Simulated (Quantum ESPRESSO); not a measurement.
# BeSe: valence-band photoemission, part 7 of 7

What would valence photoemission of BeSe look like, and what sets its shape?

Quantum ESPRESSO 7.5; DFT, LDA, plane waves, ultrasoft GBRV pseudopotentials, scalar-relativistic.

So far. Step 5 (The base run: bands): At this level the gap is 2.37 eV on the path. Step 5 (The base run: bands): On this path the gap is indirect, 2.37 eV, with the valence top at Γ and the conduction bottom at X. The least direct gap is 4.49 eV.

The database entry behind the starting cell differs from later determinations by our own check (about 1.3 % short), so it need not match the best structure at ambient conditions.

## 9. Projected DOS and spectra

This step: DFT, LDA, plane waves, ultrasoft GBRV pseudopotentials, scalar-relativistic; changed: K_POINTS = [5, 5, 5] (Quantum ESPRESSO 7.5).

projwfc.x splits the states by atom and shell, which the spectra need, since each shell has its own cross section.

The input, projwfc.in:

```
&projwfc
  prefix = 'pes'
  outdir = './tmp'
  filpdos = 'pes'
  ngauss = 0
  degauss = 0.00735
  DeltaE = 0.05
  Emin = -23.46
  Emax = 18.54
/
```

Started as:

```
$ OMP_NUM_THREADS=1 mpirun -n 4 projwfc.x -nk 4 -in projwfc.in > projwfc.out
```

The program printed:

```text
[banner, memory and clock lines left out]
Program PROJWFC v.7.5 starts

          URL

     ./tmp/pes.save/

     IMPORTANT: XC functional enforced from input :
     Exchange-correlation= PZ
                           (   1   1   0   0   0   0   0)
     Any further DFT definition will be discarded
     Please, verify this is what you really want

     G-vector sticks info

     Gaussian broadening (read from input): ngauss,degauss=   0    0.007350

     Calling projwave ....

  Problem Sizes
  natomwfc =            9
  nbnd     =           13
  nkstot   =          104
  npwx     =          960
  nkb      =           32

     Atomic states used for projection
     (read from pseudopotential files):

     state #   1: atom   1 (Se ), wfc  1 (l=0 m= 1)
     state #   2: atom   1 (Se ), wfc  2 (l=1 m= 1)
     state #   3: atom   1 (Se ), wfc  2 (l=1 m= 2)
     state #   4: atom   1 (Se ), wfc  2 (l=1 m= 3)
     state #   5: atom   2 (Be ), wfc  1 (l=0 m= 1)
     state #   6: atom   2 (Be ), wfc  2 (l=0 m= 1)
     state #   7: atom   2 (Be ), wfc  3 (l=1 m= 1)
     state #   8: atom   2 (Be ), wfc  3 (l=1 m= 2)
     state #   9: atom   2 (Be ), wfc  3 (l=1 m= 3)

 k =   0.0000000000  0.0000000000  0.0000000000
==== e(   1) =   -92.16441 eV ====
     psi = 0.997*[#   5]+0.001*[#   1]+0.001*[#   6]
    |psi|^2 = 1.000
==== e(   2) =    -8.41966 eV ====
     psi = 0.575*[#   1]+0.421*[#   6]+0.003*[#   5]
    |psi|^2 = 0.998
==== e(   3) =     5.70774 eV ====
     psi = 0.302*[#   2]+0.302*[#   3]+0.302*[#   4]+0.029*[#   7]+0.029*[#   8]
          +0.029*[#   9]
    |psi|^2 = 0.995
==== e(   4) =     5.70774 eV ====
     psi = 0.302*[#   2]+0.302*[#   3]+0.302*[#   4]+0.029*[#   7]+0.029*[#   8]
          +0.029*[#   9]
    |psi|^2 = 0.995
==== e(   5) =     5.70774 eV ====
     psi = 0.302*[#   2]+0.302*[#   3]+0.302*[#   4]+0.029*[#   7]+0.029*[#   8]
          +0.029*[#   9]
    |psi|^2 = 0.995
==== e(   6) =    10.19225 eV ====
     psi = 0.575*[#   6]+0.415*[#   1]
    |psi|^2 = 0.990
==== e(   7) =    10.64160 eV ====
     psi = 0.292*[#   7]+0.292*[#   8]+0.292*[#   9]+0.029*[#   2]+0.029*[#   3]
          +0.029*[#   4]
    |psi|^2 = 0.963
==== e(   8) =    10.64160 eV ====
     psi = 0.292*[#   7]+0.292*[#   8]+0.292*[#   9]+0.029*[#   2]+0.029*[#   3]
          +0.029*[#   4]
    |psi|^2 = 0.963
==== e(   9) =    10.64160 eV ====
     psi = 0.292*[#   7]+0.292*[#   8]+0.292*[#   9]+0.029*[#   2]+0.029*[#   3]
          +0.029*[#   4]
    |psi|^2 = 0.963
==== e(  10) =    17.80912 eV ====
     psi = 0.004*[#   1]
    |psi|^2 = 0.004
==== e(  11) =    18.45094 eV ====

    |psi|^2 = 0.000
==== e(  12) =    18.45094 eV ====

    |psi|^2 = 0.000
==== e(  13) =    20.26720 eV ====
     psi = 0.003*[#   7]+0.003*[#   8]+0.003*[#   9]
    |psi|^2 = 0.010

 k =   0.0505076272  0.0505076272 -0.0505076272
==== e(   1) =   -92.16438 eV ====
     psi = 0.996*[#   5]+0.001*[#   1]
    |psi|^2 = 1.000
==== e(   2) =    -8.36585 eV ====
     psi = 0.569*[#   1]+0.388*[#   6]+0.012*[#   7]+0.012*[#   8]+0.012*[#   9]
          +0.003*[#   5]
    |psi|^2 = 0.998
==== e(   3) =     5.16633 eV ====
     psi = 0.278*[#   2]+0.278*[#   3]+0.278*[#   4]+0.038*[#   6]+0.032*[#   7]
          +0.032*[#   8]+0.032*[#   9]+0.028*[#   1]
    |psi|^2 = 0.995
[...]
psi = 0.297*[#   2]+0.297*[#   3]+0.297*[#   4]+0.035*[#   7]+0.035*[#   8]
          +0.035*[#   9]
[...]
psi = 0.297*[#   2]+0.297*[#   3]+0.297*[#   4]+0.035*[#   7]+0.035*[#   8]
          +0.035*[#   9]
[...]
psi = 0.294*[#   1]+0.272*[#   6]+0.138*[#   7]+0.138*[#   8]+0.138*[#   9]

[...]
psi = 0.286*[#   7]+0.286*[#   8]+0.286*[#   9]+0.034*[#   2]+0.034*[#   3]
          +0.034*[#   4]
[...]
psi = 0.286*[#   7]+0.286*[#   8]+0.286*[#   9]+0.034*[#   2]+0.034*[#   3]
          +0.034*[#   4]
[...]
psi = 0.294*[#   6]+0.139*[#   7]+0.139*[#   8]+0.139*[#   9]+0.099*[#   1]
          +0.051*[#   2]+0.051*[#   3]+0.051*[#   4]
[...]
psi = 0.003*[#   1]
[...]
psi = 0.003*[#   7]+0.003*[#   8]+0.003*[#   9]+0.003*[#   6]+0.001*[#   1]

[...]
k =   0.1010152545  0.1010152545 -0.1010152545
[...]
psi = 0.994*[#   5]+0.001*[#   7]+0.001*[#   8]+0.001*[#   9]
[...]
psi = 0.560*[#   1]+0.314*[#   6]+0.037*[#   7]+0.037*[#   8]+0.037*[#   9]
          +0.003*[#   2]+0.003*[#   3]+0.003*[#   4]+0.003*[#   5]
[...]
+0.035*[#   7]+0.035*[#   8]+0.035*[#   9]
[...]
+0.046*[#   9]
[...]
+0.046*[#   9]
[...]
+0.002*[#   2]+0.002*[#   3]+0.002*[#   4]+0.001*[#   5]
[...]
+0.045*[#   4]
[...]
+0.045*[#   4]
[...]
+0.077*[#   2]+0.077*[#   3]+0.077*[#   4]+0.001*[#   5]
[...]
psi = 0.002*[#   7]+0.002*[#   8]+0.002*[#   9]
[...]
psi = 0.002*[#   7]+0.002*[#   8]+0.002*[#   9]
[...]
psi = 0.003*[#   6]
[...]
k =   0.1515228817  0.1515228817 -0.1515228817
[...]
psi = 0.992*[#   5]+0.002*[#   7]+0.002*[#   8]+0.002*[#   9]
[...]
+0.004*[#   2]+0.004*[#   3]+0.004*[#   4]+0.003*[#   5]
[...]
+0.039*[#   7]+0.039*[#   8]+0.039*[#   9]+0.001*[#   5]
[...]
+0.057*[#   9]
[...]
+0.002*[#   5]+0.002*[#   2]+0.002*[#   3]+0.002*[#   4]
[...]
+0.079*[#   7]+0.079*[#   8]+0.079*[#   9]+0.002*[#   5]
[...]
psi = 0.004*[#   7]+0.004*[#   8]+0.004*[#   9]
[...]
psi = 0.004*[#   7]+0.004*[#   8]+0.004*[#   9]
[...]
k =   0.2020305089  0.2020305089 -0.2020305089
[...]
+0.001*[#   3]+0.001*[#   4]
[...]
+0.004*[#   2]+0.004*[#   3]+0.004*[#   4]+0.002*[#   5]
[...]
+0.044*[#   7]+0.044*[#   8]+0.044*[#   9]+0.002*[#   5]
[...]
+0.002*[#   5]+0.002*[#   2]+0.002*[#   3]+0.002*[#   4]
[...]
+0.081*[#   7]+0.081*[#   8]+0.081*[#   9]+0.003*[#   5]
[...]
+0.004*[#   7]+0.004*[#   8]+0.004*[#   9]
[...]
+0.005*[#   7]+0.005*[#   8]+0.005*[#   9]
[...]
psi = 0.018*[#   6]+0.004*[#   1]
[...]
k =   0.3030457634  0.2020305089 -0.2020305089
[...]
+0.001*[#   8]+0.001*[#   9]
[...]
k =   0.3535533906  0.2525381361 -0.2525381361
[...]
psi = 0.991*[#   5]+0.002*[#   2]+0.002*[#   3]+0.002*[#   4]
[...]
k =  -0.3030457634 -0.4040610178  0.4040610178
[...]
psi = 0.991*[#   5]+0.002*[#   2]+0.002*[#   3]+0.002*[#   4]
[...]
k =  -0.2525381361 -0.3535533906  0.3535533906
[...]
psi = 0.991*[#   5]+0.002*[#   2]+0.002*[#   3]+0.002*[#   4]
[...]
psi = 0.991*[#   5]+0.002*[#   2]+0.002*[#   3]+0.002*[#   4]
[...]
+0.001*[#   8]+0.001*[#   9]
[...]
+0.001*[#   3]+0.001*[#   4]
[...]
psi = 0.992*[#   5]+0.002*[#   7]+0.002*[#   8]+0.002*[#   9]
[...]
psi = 0.002*[#   7]+0.002*[#   8]+0.002*[#   9]
[...]
psi = 0.003*[#   1]
[...]
psi = 0.005*[#   6]+0.003*[#   1]
[...]
psi = 0.995*[#   5]
[...]
+0.051*[#   9]+0.012*[#   6]
[...]
psi = 0.001*[#   7]+0.001*[#   8]+0.001*[#   9]
[...]
psi = 0.003*[#   6]+0.001*[#   7]+0.001*[#   8]+0.001*[#   9]
[...]
psi = 0.003*[#   1]
[...]
psi = 0.002*[#   6]+0.002*[#   7]+0.002*[#   8]+0.002*[#   9]
[...]
psi = 0.993*[#   5]+0.001*[#   7]+0.001*[#   8]+0.001*[#   9]
[...]
psi = 0.003*[#   1]
[...]
psi = 0.002*[#   7]+0.002*[#   8]+0.002*[#   9]
[...]
psi = 0.992*[#   5]+0.002*[#   7]+0.002*[#   8]+0.002*[#   9]
[...]
psi = 0.003*[#   1]
[...]
psi = 0.003*[#   6]+0.001*[#   1]
[...]
+0.001*[#   3]+0.001*[#   4]
[...]
+0.001*[#   8]+0.001*[#   9]
[...]
+0.001*[#   8]+0.001*[#   9]
[...]
+0.001*[#   3]+0.001*[#   4]
[...]
psi = 0.002*[#   7]+0.002*[#   8]+0.002*[#   9]
[...]
+0.001*[#   3]+0.001*[#   4]
[...]
psi = 0.004*[#   6]+0.002*[#   1]
[...]
+0.001*[#   3]+0.001*[#   4]
[...]
psi = 0.003*[#   1]
[...]
psi = 0.002*[#   7]+0.002*[#   8]+0.002*[#   9]
[...]
+0.002*[#   8]+0.002*[#   9]
[...]
psi = 0.002*[#   7]+0.002*[#   8]+0.002*[#   9]
[...]
psi = 0.003*[#   1]
[...]
psi = 0.002*[#   6]
[...]
+0.001*[#   8]+0.001*[#   9]
[...]
+0.002*[#   8]+0.002*[#   9]
[...]
psi = 0.990*[#   5]+0.003*[#   2]+0.003*[#   3]+0.003*[#   4]
[...]
psi = 0.990*[#   5]+0.002*[#   2]+0.002*[#   3]+0.002*[#   4]
[...]
psi = 0.003*[#   7]+0.003*[#   8]+0.003*[#   9]
[...]
+0.095*[#   9]
[...]
+0.095*[#   9]
[...]
+0.003*[#   5]
[...]
+0.087*[#   4]
[...]
+0.087*[#   4]
[...]
psi = 0.003*[#   1]+0.002*[#   6]
[...]
psi = 0.001*[#   7]+0.001*[#   8]+0.001*[#   9]
[...]
+0.097*[#   9]
[...]
+0.087*[#   4]
[...]
+0.002*[#   4]
[...]
psi = 0.002*[#   6]
[...]
psi = 0.990*[#   5]+0.002*[#   2]+0.002*[#   3]+0.002*[#   4]
[...]
|psi|^2 = 
[... cut ...]
]+0.002*[#   9]+0.001*[#   2]
[...]
psi = 0.004*[#   1]+0.001*[#   2]+0.001*[#   3]+0.001*[#   4]
[...]
psi = 0.002*[#   6]
[...]
k =   0.3535533906  0.1515228817 -0.0505076272
[...]
k =   0.4040610178  0.2020305089 -0.1010152545
[...]
k =  -0.2525381361 -0.4545686450  0.5555838995
[...]
psi = 0.990*[#   5]+0.002*[#   2]+0.002*[#   3]+0.002*[#   4]
[...]
+0.087*[#   9]+0.007*[#   6]
[...]
k =  -0.2020305089 -0.4040610178  0.5050762723
[...]
psi = 0.991*[#   5]+0.003*[#   2]+0.003*[#   3]+0.003*[#   4]
[...]
+0.090*[#   9]+0.003*[#   6]
[...]
+0.007*[#   4]+0.004*[#   6]
[...]
k =  -0.1515228817 -0.3535533906  0.4545686450
[...]
psi = 0.990*[#   5]+0.003*[#   2]+0.003*[#   3]+0.003*[#   4]
[...]
+0.086*[#   9]+0.005*[#   6]
[...]
k =  -0.1010152545 -0.3030457634  0.4040610178
[...]
psi = 0.990*[#   5]+0.002*[#   2]+0.002*[#   3]+0.002*[#   4]
[...]
+0.003*[#   2]+0.003*[#   3]+0.003*[#   4]+0.001*[#   5]
[...]
+0.065*[#   8]+0.065*[#   9]+0.037*[#   1]+0.002*[#   5]
[...]
+0.071*[#   3]+0.071*[#   4]+0.047*[#   1]+0.001*[#   5]
[...]
+0.056*[#   3]+0.056*[#   4]+0.036*[#   1]+0.003*[#   5]
[...]
+0.022*[#   4]+0.021*[#   6]+0.012*[#   1]
[...]
+0.020*[#   4]+0.008*[#   6]+0.002*[#   1]
[...]
k =  -0.0505076272 -0.2525381361  0.3535533906
[...]
+0.001*[#   8]+0.001*[#   9]
[...]
+0.005*[#   2]+0.005*[#   3]+0.005*[#   4]+0.002*[#   5]
[...]
+0.057*[#   7]+0.057*[#   8]+0.057*[#   9]+0.002*[#   5]
[...]
+0.062*[#   8]+0.062*[#   9]+0.008*[#   1]
[...]
+0.071*[#   9]+0.008*[#   6]+0.002*[#   1]
[...]
+0.006*[#   2]+0.006*[#   3]+0.006*[#   4]
[...]
psi = 0.158*[#   7]+0.158*[#   8]+0.158*[#   9]+0.151*[#   6]+0.079*[#   2]
          +0.079*[#   3]+0.079*[#   4]+0.002*[#   1]+0.001*[#   5]
    |psi|^2 = 0.863
==== e(   8) =    13.04786 eV ====
     psi = 0.151*[#   7]+0.151*[#   8]+0.151*[#   9]+0.082*[#   6]+0.074*[#   1]
          +0.065*[#   2]+0.065*[#   3]+0.065*[#   4]
    |psi|^2 = 0.804
==== e(   9) =    13.64087 eV ====
     psi = 0.231*[#   6]+0.072*[#   7]+0.072*[#   8]+0.072*[#   9]+0.067*[#   2]
          +0.067*[#   3]+0.067*[#   4]+0.024*[#   1]+0.003*[#   5]
    |psi|^2 = 0.676
==== e(  10) =    16.56332 eV ====
     psi = 0.060*[#   6]+0.019*[#   2]+0.019*[#   3]+0.019*[#   4]+0.017*[#   7]
          +0.017*[#   8]+0.017*[#   9]+0.015*[#   1]
    |psi|^2 = 0.182
==== e(  11) =    18.72924 eV ====
     psi = 0.040*[#   6]+0.028*[#   7]+0.028*[#   8]+0.028*[#   9]+0.012*[#   2]
          +0.012*[#   3]+0.012*[#   4]
    |psi|^2 = 0.161
==== e(  12) =    20.40037 eV ====
     psi = 0.024*[#   7]+0.024*[#   8]+0.024*[#   9]+0.024*[#   2]+0.024*[#   3]
          +0.024*[#   4]+0.019*[#   1]+0.013*[#   6]
    |psi|^2 = 0.176
==== e(  13) =    22.12899 eV ====
     psi = 0.007*[#   6]+0.006*[#   7]+0.006*[#   8]+0.006*[#   9]+0.003*[#   2]
          +0.003*[#   3]+0.003*[#   4]
    |psi|^2 = 0.031

 k =  -0.0000000000 -0.2020305089  0.3030457634
==== e(   1) =   -92.16411 eV ====
     psi = 0.990*[#   5]+0.002*[#   7]+0.002*[#   8]+0.002*[#   9]+0.001*[#   2]
          +0.001*[#   3]+0.001*[#   4]
    |psi|^2 = 1.000
==== e(   2) =    -7.58183 eV ====
     psi = 0.585*[#   1]+0.158*[#   6]+0.079*[#   7]+0.079*[#   8]+0.079*[#
```

Elapsed: 0.98 s, on 4 MPI ranks of Arm Neoverse V2, shared host; 3.6 s of CPU time.

The run finished with changed settings (K_POINTS = [5, 5, 5]); it serves as a test.

The two runs compared:

```csv
quantity,this run,sound run,difference
gap from the DOS mesh (eV),2.366,2.373,-0.00700
share of occupied states in no projected shell (of the occupied states in the window),0.0027,0.0028,-1.0e-4
```

## 10. Summary of results

```json
{"least gap on the mesh and the path": "2.37 eV", "strongest listed peak within 13 eV of the zero, at 1486.7 eV": "12.4 eV binding, mostly Se 4s", "strongest listed peak within 13 eV of the zero, at 21.2 eV": "5.0 eV binding, mostly Se 4p"}
```

In words: BeSe is an insulator or semiconductor at the base level (gap 2.37 eV), and its valence spectrum changes with photon energy as the shells' cross sections do. At 21.2 eV the valence spectrum has its highest listed peaks within 10.8 eV at 2.2 eV (Se 4p), 2.7 eV (Se 4p) and 5.0 eV (Se 4p). At 1486.7 eV the valence spectrum has its highest listed peaks within 13 eV at 2.2 eV (Se 4p), 2.7 eV (Se 4p), 4.9 eV (Se 4p) and 12.4 eV (Se 4s). The shell named is the one with most of the intensity, cross sections included, not always the one with most states there. In the main run, from 1486.7 eV towards hard X-rays the Se 4s share grows by 33 points, as its cross section falls more slowly with photon energy than those of the shells it gains on. At 21.2 eV the area is led by Se 4p (91 %), at 9251.7 eV by Se 4s (70 %), a shell that the model's window at 21.2 eV leaves out. These are Kohn–Sham levels; self-energy shifts and satellites are missing. Semilocal Kohn–Sham gaps are too small as a rule.

[Logs are printed without paths, hosts, clocks, repeated set-up lines and the standing remarks that a program may print on its own settings, such as how far it seeks lower states.]

[Hosts, paths, dates, database ids (printed as entryN), source tags and the programs' standing remarks are cut or masked in the printed files.]

[Maps of the electrostatic potential energy from the unnamed code leave out the sawtooth potential of an applied field or a dipole correction, so their vacuum need not be flat; work functions include it.]

[Peak lists hold at most the 14 tallest peaks of each spectrum; further lines can be left out.]
